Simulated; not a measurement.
**Charge state −1 of H_Cl in KCl (Fm-3m)**

Aim: the structure, spin and electronic states of H_Cl in KCl (Fm-3m) with charge −1. The model is a cell of 54 host atoms with 1 Cl taken out and 1 H put in.

Method: plane-wave PAW DFT, PBEsol; relaxation and single points of a defect supercell at fixed charge in a uniform background.

## Step 1: The starting structure

The cell holds 54 atoms: 27 K, 26 Cl and 1 H. Its edges and angles: a = 13.243 Å, b = 13.243 Å, c = 13.243 Å, α = 60.0°, β = 60.0°, γ = 60.0°. It derives from KCl (space group Fm-3m). Nearest the centre at fractional (0.500, 0.500, 0.500): H28 at 0.00 Å, K51 at 3.12 Å, K47 at 3.12 Å, K35 at 3.12 Å, K45 at 3.12 Å, K29 at 3.12 Å, K33 at 3.12 Å, Cl16 at 4.41 Å. The cell carries charge −1.

The host's dielectric constants go in as inputs: 2.38 for the electrons alone, 5.25 with the ions, from a response run on this crystal (DFPT, PBEsol) at that run's own cell.

The cell's shortest repeat is 13.2 Å.

The run is spin-polarised, with the moment locked to 1 μB.

## Step 2: Relaxation, PBEsol

Random displacements of about 0.05 Å break the site symmetry at the start, so that the relaxation can reach a distorted minimum if there is one. Forces are taken at one point at (¼, ¼, ¼). The cell holds 1 electron more than the neutral one, with a uniform background that keeps it neutral on the whole. The electron count is odd, so at least one spin is unpaired; this run locks the moment at 1 μB.

qm1_M1.relax/input.yaml reads:

```yaml
crystal:
  lattice:
    - [0.0, 9.36444517, 9.36444517]
    - [9.36444517, 0.0, 9.36444517]
    - [9.36444517, 9.36444517, 0.0]
  atoms:
    - { symbol: K, position: [0.0, 0.0, 0.0] }
    - { symbol: Cl, position: [0.16666667, 0.16666667, 0.16666667] }
    - { symbol: K, position: [0.0, 0.0, 0.33333333] }
    - { symbol: Cl, position: [0.16666667, 0.16666667, 0.5] }
    - { symbol: K, position: [0.0, 0.0, 0.66666667] }
    - { symbol: Cl, position: [0.16666667, 0.16666667, 0.83333333] }
    - { symbol: K, position: [0.0, 0.33333333, 0.0] }
    - { symbol: Cl, position: [0.16666667, 0.5, 0.16666667] }
    - { symbol: K, position: [0.0, 0.33333333, 0.33333333] }
    - { symbol: Cl, position: [0.16666667, 0.5, 0.5] }
    - { symbol: K, position: [0.0, 0.33333333, 0.66666667] }
    - { symbol: Cl, position: [0.16666667, 0.5, 0.83333333] }
    - { symbol: K, position: [0.0, 0.66666667, 0.0] }
    - { symbol: Cl, position: [0.16666667, 0.83333333, 0.16666667] }
    - { symbol: K, position: [0.0, 0.66666667, 0.33333333] }
    - { symbol: Cl, position: [0.16666667, 0.83333333, 0.5] }
    - { symbol: K, position: [0.0, 0.66666667, 0.66666667] }
    - { symbol: Cl, position: [0.16666667, 0.83333333, 0.83333333] }
    - { symbol: K, position: [0.33333333, 0.0, 0.0] }
    - { symbol: Cl, position: [0.5, 0.16666667, 0.16666667] }
    - { symbol: K, position: [0.33333333, 0.0, 0.33333333] }
    - { symbol: Cl, position: [0.5, 0.16666667, 0.5] }
    - { symbol: K, position: [0.33333333, 0.0, 0.66666667] }
    - { symbol: Cl, position: [0.5, 0.16666667, 0.83333333] }
    - { symbol: K, position: [0.33333333, 0.33333333, 0.0] }
    - { symbol: Cl, position: [0.5, 0.5, 0.16666667] }
    - { symbol: K, position: [0.33333333, 0.33333333, 0.33333333] }
    - { symbol: H, position: [0.5, 0.5, 0.5] }
    - { symbol: K, position: [0.33333333, 0.33333333, 0.66666667] }
    - { symbol: Cl, position: [0.5, 0.5, 0.83333333] }
    - { symbol: K, position: [0.33333333, 0.66666667, 0.0] }
    - { symbol: Cl, position: [0.5, 0.83333333, 0.16666667] }
    - { symbol: K, position: [0.33333333, 0.66666667, 0.33333333] }
    - { symbol: Cl, position: [0.5, 0.83333333, 0.5] }
    - { symbol: K, position: [0.33333333, 0.66666667, 0.66666667] }
    - { symbol: Cl, position: [0.5, 0.83333333, 0.83333333] }
    - { symbol: K, position: [0.66666667, 0.0, 0.0] }
    - { symbol: Cl, position: [0.83333333, 0.16666667, 0.16666667] }
    - { symbol: K, position: [0.66666667, 0.0, 0.33333333] }
    - { symbol: Cl, position: [0.83333333, 0.16666667, 0.5] }
    - { symbol: K, position: [0.66666667, 0.0, 0.66666667] }
    - { symbol: Cl, position: [0.83333333, 0.16666667, 0.83333333] }
    - { symbol: K, position: [0.66666667, 0.33333333, 0.0] }
    - { symbol: Cl, position: [0.83333333, 0.5, 0.16666667] }
    - { symbol: K, position: [0.66666667, 0.33333333, 0.33333333] }
    - { symbol: Cl, position: [0.83333333, 0.5, 0.5] }
    - { symbol: K, position: [0.66666667, 0.33333333, 0.66666667] }
    - { symbol: Cl, position: [0.83333333, 0.5, 0.83333333] }
    - { symbol: K, position: [0.66666667, 0.66666667, 0.0] }
    - { symbol: Cl, position: [0.83333333, 0.83333333, 0.16666667] }
    - { symbol: K, position: [0.66666667, 0.66666667, 0.33333333] }
    - { symbol: Cl, position: [0.83333333, 0.83333333, 0.5] }
    - { symbol: K, position: [0.66666667, 0.66666667, 0.66666667] }
    - { symbol: Cl, position: [0.83333333, 0.83333333, 0.83333333] }
  host:
    repeats: [3, 3, 3]
    atoms:
      - { symbol: K, position: [0.0, 0.0, 0.0] }
      - { symbol: Cl, position: [0.5, 0.5, 0.5] }
total_charge: -1
basis:
  ecutwfc: 420
  xc_grid: 2
hamiltonian:
  xc: pbesol
kpoints:
  mp_grid: { grid: [1, 1, 1], shift: [0.25, 0.25, 0.25] }
magnetization:
  spin_polarized: true
  initial_magnetization: 1
  spin_locking: { lock_magnetization: hard }
scf:
  occupations: { method: fixed }
  max_iter: 80
output:
  forces: true
  charged_corrections:
    epsilon: 2.38
    static_epsilon: 5.25
    defect_position: [0.5, 0.5, 0.5]
relax:
  f_tol: 0.02
  max_steps: 80
  random_displacement: { amplitude: 0.05, seed: 4316 }
checkpoint:
  write: "../qm1_M1.relax.run"
  compress: false
  write_wavefunctions: true
  write_every: 100000
```

Command:

```sh
> dft run input.yaml --threads 4 --pin off --max-ram 14131MiB --backend cpu --events-out ev --progress --plain --runs-dir out
```

Numbers of over 12 decimals in the logs are rounded to 6 here.

What it wrote:

```text
[... repeated set-up lines and file paths are left out, and long positions are rounded to six places ...]
Engine: dft, aarch64-unknown-linux-gnu
Pseudopotentials: kind: paw
Pseudopotential: K, paw, valence charge 9, recommended cutoff 420 eV (normal), K.paw
Pseudopotential: Cl, paw, valence charge 7, recommended cutoff 420 eV (normal), Cl.paw
Pseudopotential: H, paw, valence charge 1, recommended cutoff 420 eV (normal), H.paw
Functional definition: PBEsol
  exchange = pbesol_x
  correlation = pbesol_c
Crystal: 54 atoms, lattice volume = 1642.389 Å³
Basis set: ecut = 420 eV, 32143 PW (Γ), exchange–correlation on 180×180×180 points (8 copies of the dense FFT grid, shifted against one another)
Bands: 268, of which v1, the nominal top of the filled ones, is band 214 counted from 1 (213 counted from 0)
Symmetry: 1 space group operations
k-points: 1
Non-local potential: K, projectors of the file, l = 0: 3, l = 1: 2, l = 2: 2
Non-local potential: Cl, projectors of the file, l = 0: 2, l = 1: 2, l = 2: 2
Non-local potential: H, projectors of the file, l = 0: 2, l = 1: 1
PAW form: soft (Blöchl's): semilocal exchange-correlation on the pseudo side does not see the compensation charge
PAW frozen core: K, regenerated for the run's functional, and the local potential with it (the file was generated under x = pbe(κ = 0.804, μ = 0.219515), c = pbe(β = 0.066725))
PAW frozen core: Cl, regenerated for the run's functional, and the local potential with it (the file was generated under x = pbe(κ = 0.804, μ = 0.219515), c = pbe(β = 0.066725))
PAW one-centre angular grid: K, 110 points (default); XC on 64 Gauss nodes
PAW one-centre angular grid: Cl, 110 points (default); XC on 64 Gauss nodes
PAW one-centre angular grid: H, 110 points (default); XC on 64 Gauss nodes
Initial density: superposition of atomic densities (chi_scale 0.1, normalization cell, long waves kept (reshape's long-wave potential 0.26 eV rms))
Starting moments: Σ|m| = 1 μB on 54 of 54 sites
Initial wavefunctions: pseudopotential atomic-orbital guess
Functional: x = pbesol(κ = 0.804, μ = 0.123457), c = pbesol(β = 0.046)
SCF iter   1: F=—  HF=-68650.080888 eV  |F-HF|=—  |Δ(HF+E_count)|=         —  Δρ=2.41e-2 (↑2.38e-2 ↓2.41e-2)  dr2=6.61e1  dr2_m=6.14e-3  M=1.000 μB ∫|m|=1.000 μB  β_m=0.30  ethr=3.10e-3  ⟨swp⟩=5.0  Hψ=1550  notcnv=0  defer=104
preconditioner: auto → Resta (q_TF=auto, 2.180 Å⁻¹)  ε∞=3.7  [insulator: Δε(μ)=0.147 eV  Ē_g=6.981 eV  n_scr=282 (ndim 8)  ℏωp=11.6 eV  f_vac=0.000  ε∞_Penn≈3.7]
spin=Collinear: Resta preconditioning applied to the charge; magnetization (m = ρ↑ − ρ↓) channel mixes plain (no charge-response kernel on spin).
SCF iter   2: F=—  HF=-68634.067329 eV  |F-HF|=—  |Δ(HF+E_count)|=    1.60e1  Δρ=1.34e-2 (↑1.31e-2 ↓1.34e-2)  dr2=2.32e1  dr2_m=2.67e-3  M=1.000 μB ∫|m|=1.002 μB  β_m=0.50  ethr=3.10e-3  ⟨swp⟩=4.0  Hψ=1013  notcnv=0  defer=102
SCF iter   3: F=—  HF=-68625.094939 eV  |F-HF|=—  |Δ(HF+E_count)|=    8.97e0  Δρ=3.43e-3 (↑3.31e-3 ↓3.43e-3)  dr2=1.38e0  dr2_m=4.24e-4  M=1.000 μB ∫|m|=1.022 μB  β_m=0.75  ethr=3.10e-3  ⟨swp⟩=3.0  Hψ=1014  notcnv=0  defer=102
SCF iter   4: F=—  HF=-68624.849530 eV  |F-HF|=—  |Δ(HF+E_count)|=   2.45e-1  Δρ=9.53e-4 (↑9.36e-4 ↓9.53e-4)  dr2=8.89e-2  dr2_m=2.36e-5  M=1.000 μB ∫|m|=1.039 μB  β_m=0.80  ethr=3.24e-4  ⟨swp⟩=5.5  Hψ=1384  notcnv=0  defer=105
SCF iter   5: F=—  HF=-68624.878408 eV  |F-HF|=—  |Δ(HF+E_count)|=   2.89e-2  Δρ=2.73e-4 (↑2.73e-4 ↓2.71e-4)  dr2=7.39e-3  dr2_m=5.91e-6  M=1.000 μB ∫|m|=1.043 μB  β_m=0.90  ethr=2.08e-5  ⟨swp⟩=5.0  Hψ=753  notcnv=0  defer=106
SCF iter   6: F=—  HF=-68624.883744 eV  |F-HF|=—  |Δ(HF+E_count)|=   5.34e-3  Δρ=6.39e-5 (↑6.39e-5 ↓6.07e-5)  dr2=2.75e-4  dr2_m=9.54e-7  M=1.000 μB ∫|m|=1.043 μB  β_m=0.92  ethr=1.73e-6  ⟨swp⟩=3.5  Hψ=675  notcnv=0  defer=106
SCF iter   7: F=—  HF=-68624.884106 eV  |F-HF|=—  |Δ(HF+E_count)|=   3.62e-4  Δρ=2.01e-5 (↑2.01e-5 ↓1.89e-5)  dr2=2.54e-5  dr2_m=8.16e-8  M=1.000 μB ∫|m|=1.043 μB  β_m=0.95  ethr=6.44e-8  ⟨swp⟩=4.0  Hψ=868  notcnv=0  defer=105
SCF iter   8: F=-68624.884148 eV  HF=-68624.884147 eV  |F-HF|=1.49e-6  |Δ(HF+E_count)|=   4.07e-5  Δρ=3.38e-6 (↑3.38e-6 ↓3.16e-6)  dr2=9.56e-7  dr2_m=4.81e-9  M=1.000 μB ∫|m|=1.043 μB  ethr=2.34e-9  ⟨swp⟩=4.0  Hψ=1346  notcnv=0
SCF 1 converged in 8 iterations: F = -68624.884148 eV  dr2 = 9.56e-7
  greatest PAW one-centre occupation: 0.987 electrons in one spin orbital (limit 2), on the K atom at site 10 (counted from 0), in its partial waves of l = 0
relax step   1: F+E_penalty+E_count = -68624.88414830 eV  Δ(F+E_penalty+E_count) = +0.000e0 eV  max|allowed force component| = 1.803e-1 eV/Å  Δτ_max = 0.0000 Å  (8 SCF iters, dr2 threshold 1.00e-5 eV, accepted)
[... the SCF cycles and remarks between the steps are left out from here to the last step ...]
relax step   2: F+E_penalty+E_count = -68625.03258973 eV  Δ(F+E_penalty+E_count) = -1.484e-1 eV  max|allowed force component| = 6.477e-2 eV/Å  Δτ_max = 0.1217 Å  (6 SCF iters, dr2 threshold 2.03e-6 eV, accepted)
SCF iter   1: F=—  HF=-68625.069158 eV  |F-HF|=—  |Δ(HF+E_count)|=         —  Δρ=5.67e-4 (↑5.49e-4 ↓5.67e-4)  dr2=2.68e-2  dr2_m=5.29e-6  M=1.000 μB ∫|m|=1.043 μB  β_m=0.30  ethr=1.40e-4  ⟨swp⟩=5.0  Hψ=1345  notcnv=0  defer=104
SCF iter   2: F=—  HF=-68625.063738 eV  |F-HF|=—  |Δ(HF+E_count)|=   5.42e-3  Δρ=3.59e-4 (↑3.49e-4 ↓3.59e-4)  dr2=1.14e-2  dr2_m=3.46e-6  M=1.000 μB ∫|m|=1.043 μB  β_m=0.57  ethr=6.27e-6  ⟨swp⟩=4.0  Hψ=591  notcnv=0  defer=104
SCF iter   3: F=—  HF=-68625.060221 eV  |F-HF|=—  |Δ(HF+E_count)|=   3.52e-3  Δρ=9.91e-5 (↑9.91e-5 ↓9.63e-5)  dr2=3.66e-4  dr2_m=1.97e-7  M=1.000 μB ∫|m|=1.043 μB  β_m=0.78  ethr=2.66e-6  ⟨swp⟩=2.0  Hψ=765  notcnv=0  defer=105
SCF iter   4: F=—  HF=-68625.060230 eV  |F-HF|=—  |Δ(HF+E_count)|=   8.94e-6  Δρ=4.05e-5 (↑3.91e-5 ↓4.05e-5)  dr2=1.61e-4  dr2_m=8.29e-8  M=1.000 μB ∫|m|=1.043 μB  β_m=0.69  ethr=8.57e-8  ⟨swp⟩=2.0  Hψ=865  notcnv=0  defer=103
SCF iter   5: F=—  HF=-68625.060169 eV  |F-HF|=—  |Δ(HF+E_count)|=   6.01e-5  Δρ=1.58e-5 (↑1.58e-5 ↓1.58e-5)  dr2=2.33e-5  dr2_m=2.29e-8  M=1.000 μB ∫|m|=1.043 μB  β_m=0.85  ethr=3.77e-8  ⟨swp⟩=2.0  Hψ=682  notcnv=0  defer=101
SCF iter   6: F=—  HF=-68625.057236 eV  |F-HF|=—  |Δ(HF+E_count)|=   2.93e-3  Δρ=1.84e-6 (↑1.73e-6 ↓1.84e-6)  dr2=1.90e-7  dr2_m=4.54e-10  M=1.000 μB ∫|m|=1.043 μB  β_m=0.92  ethr=5.45e-9  ⟨swp⟩=2.0  Hψ=857  notcnv=0  defer=102
SCF iter   7: F=-68625.057236 eV  HF=-68625.057236 eV  |F-HF|=2.26e-9  |Δ(HF+E_count)|=   1.92e-7  Δρ=4.96e-7 (↑4.96e-7 ↓4.92e-7)  dr2=2.00e-8  dr2_m=1.51e-11  M=1.000 μB ∫|m|=1.043 μB  ethr=2.34e-11  ⟨swp⟩=4.5  Hψ=1347  notcnv=0
SCF 3 converged in 7 iterations: F = -68625.057236 eV  dr2 = 2.00e-8
relax step   3: F+E_penalty+E_count = -68625.05723571 eV  Δ(F+E_penalty+E_count) = -2.465e-2 eV  max|allowed force component| = 8.456e-3 eV/Å  Δτ_max = 0.0396 Å  (7 SCF iters, accepted)
NSCF: frozen V_eff on 1 k-points
the search or the solves at the SCF's close seem to have found levels that the self-consistency loop had missed (the run counts 2). By its estimate they hold under 1e-12 electrons; where the run keeps them, the occupations were computed again with them
SCF converged after 7 iterations
Stability checked in part: among states of this total moment the steps that led to this state did not find it unstable. No probe was made; neither looks for a lower state of another moment (fixed_total_moment; see scf.lower_state_search)
Magnetization: 1.0000 μB (214.0000 up, 213.0000 down)
Absolute magnetization: 1.0451 μB (∫|ρ↑−ρ↓|, with the PAW one-centre terms)
Spin contamination: 0.0003 ħ² per cell (⟨S²⟩ above its minimum at these occupations)
Per-site moments (μB) at R_I (Å): [(0.00636043, 1.300037), (0.00223203, 1.285252), (0.00514403, 1.286001), [... 51 left out ...]
Free energy (F): -68625.057236 eV
Harris-Foulkes:  -68625.057236 eV  (|F-HF|=2.26e-9)
Internal energy: -68625.057236 eV  (E = F + TS)
E sigma→0 (E₀):  -68625.057236 eV
Fermi energy:    6.077899 (↑ 6.077899, ↓ 2.574519) eV
--- Per-component energies (eV) ---
  E_band       = -3507.381238
  E_kinetic    = 11073.068617
  E_local      = -22269.584371  (includes V_loc(G=0)·N_el)
  E_nonlocal   = 1120.340478
  E_hartree    = 7452.954818
  E_xc         = -6388.520967
  E_vxc        = -7612.866441  (∫ρ·V_xc dr)
  E_paw        = -37256.684184  (= ΣΔE_a)
  E_vpaw       = -724.249214  (= ΣTr[D̂ρ^β])
  E_aug_tail   = 0.001334  (compensation charges beyond the density's cutoff)
  E_ewald      = -22361.585094
  E_core_change = 4.952134  (= ΣΔE_core)
  E_smearing   = -0.000000  (= −TS)
  E_closure    = -0.000000  (closes the sum)
  E_deformation_potential = -10.049948  (in the stress; not in F)
  Σ components = -68625.057236   (vs F -68625.057236, Δ=0.00e0)
--- Forces (eV/Å), atoms counted from 1 ---
  atom   1  K      0.00321522     0.00450227    -0.00003811
  atom   2  Cl    -0.00297050     0.00316760    -0.00173493
  [... 9 atoms left out ...]
  atom  12  Cl     0.00812932    -0.00076426    -0.00029249
  [... 15 atoms left out ...]
  atom  28  H     -0.00209120    -0.00062889     0.00291119
  atom  29  K     -0.00111024    -0.00018395     0.00171444
  atom  30  Cl     0.00293664     0.00476166     0.00335544
  [... 1 atom left out ...]
  atom  32  Cl     0.00270560    -0.00468480     0.00424991
  atom  33  K     -0.00430987     0.00686283     0.00090317
  [... 1 atom left out ...]
  atom  35  K     -0.00839585    -0.00052766    -0.00669656
  [... 9 atoms left out ...]
  atom  45  K      0.00845600    -0.00064663    -0.00060865
  [... 1 atom left out ...]
  atom  47  K     -0.00013700    -0.00545302    -0.00326456
  [... 3 atoms left out ...]
  atom  51  K     -0.00116055    -0.00093669    -0.00494249
  [... 3 atoms left out ...]
  max |Σ_I F_I| component: 1.11e-5 eV/Å
--- Charged-cell corrections in eV (Makov–Payne, q = -1.000 e, ε = 5.250) ---
  F (periodic)     = -68625.057236  (uncorrected; the corrections below are reported, never added to it)
  E_corr1          = +0.335720  (monopole, q²α_M/2εL)
  F Makov-Payne    = -68624.721516  (F + E_corr1; no measured alignment; for a localised charge, not one spread in a band: unchecked)
  no potential alignment in this run, which stands beside a crystal: run the host's input off dft write-host-input, and read the two finished runs by dft place-levels (neither reads a slab, a wire or a sheet, whose cell leaves a vacuum)
--- Band table (eV) ---
  k-point 0 ↑: bands = ["-26.2132", "-26.2091", "-26.2078", "-26.2056", [... 260 left out ...] "9.2278", "9.2284", "9.5152", "9.5496"]
  k-point 0 ↓: bands = ["-26.2108", "-26.2054", "-26.2052", "-26.2032", [... 260 left out ...] "9.2695", "9.2701", "9.5768", "9.6156"]
--- Relaxed structure (3 steps of the walk, 3 accepted, 0 SCFs on fresh bases) ---
  F+E_penalty+E_count = -68625.05723571 eV   max|allowed force component| = 8.456e-3 eV/Å
  atoms:
    - { symbol: K, position: [0.000622, 8.368236840710367e-5, -0.000402] }
    - { symbol: Cl, position: [0.167037, 0.166873, 0.166880] }
    [... 9 atoms left out ...]
    - { symbol: Cl, position: [0.168863, 0.499698, 0.831745] }
    [... 15 atoms left out ...]
    - { symbol: H, position: [0.500215, 0.499858, 0.500601] }
    - { symbol: K, position: [0.339274, 0.338721, 0.661229] }
    - { symbol: Cl, position: [0.500230, 0.499888, 0.831850] }
    [... 1 atom left out ...]
    - { symbol: Cl, position: [0.500702, 0.831413, 0.168438] }
    - { symbol: K, position: [0.338870, 0.661426, 0.338591] }
    [... 1 atom left out ...]
    - { symbol: K, position: [0.339031, 0.661735, 0.661513] }
    [... 9 atoms left out ...]
    - { symbol: K, position: [0.662069, 0.338304, 0.338386] }
    [... 1 atom left out ...]
    - { symbol: K, position: [0.661857, 0.338773, 0.661537] }
    [... 3 atoms left out ...]
    - { symbol: K, position: [0.662190, 0.661369, 0.338738] }
    [... 3 atoms left out ...]
```

It took 2.2 min on 4 threads of Arm Neoverse V1, shared host; peak memory 4.4 GiB; 8.7 min of CPU time.

Relaxation path:

```tsv
step	energy less that of the first step (eV)	largest force component (eV/Å)
1	0.0000	0.1803
2	-0.1484	0.0648
3	-0.1731	0.0085
```

The atoms that moved most (Å, from the sites as typed, ahead of the random displacement, the mean shift of all atoms taken out):

```tsv
atom	dx	dy	dz	length
K29	-0.001	-0.001	0.102	0.102
K47	0.003	-0.099	0.002	0.099
K51	0.001	0.003	-0.096	0.096
K33	0.000	0.096	-0.001	0.096
K35	-0.094	0.000	0.003	0.095
K45	0.094	-0.001	-0.001	0.094
Cl42	-0.001	-0.036	0.002	0.036
Cl18	-0.036	-0.002	-0.005	0.036
```

The largest force component ends at 0.0085 eV/Å, within the tolerance of 0.02 eV/Å. The energy fell by 0.17 eV, counted from the randomly displaced start.

Neighbours of H28 at the end:

```tsv
atom	distance (Å)
K29	3.016
K47	3.021
K35	3.023
K33	3.028
K51	3.029
K45	3.032
Cl12	4.387
Cl30	4.387
Cl10	4.390
Cl34	4.391
Cl24	4.392
Cl40	4.392
Cl22	4.393
Cl16	4.394
Cl32	4.395
Cl46	4.396
```

(Continued in part 2 of 2.)

[Logs are printed without paths, hosts, clocks, repeated set-up lines and the standing remarks that a program may print on its own settings, such as how far it seeks lower states.]

[Hosts, paths, dates, database ids (printed as entryN), source tags and the programs' standing remarks are cut or masked in the printed files.]

[A defect's name tells the site on which it was built; relaxed atoms can leave that site.]

[For some hosts the program warned that the k-mesh of the response run may be too coarse for force constants and the static dielectric constant; such warnings are not shown here.]
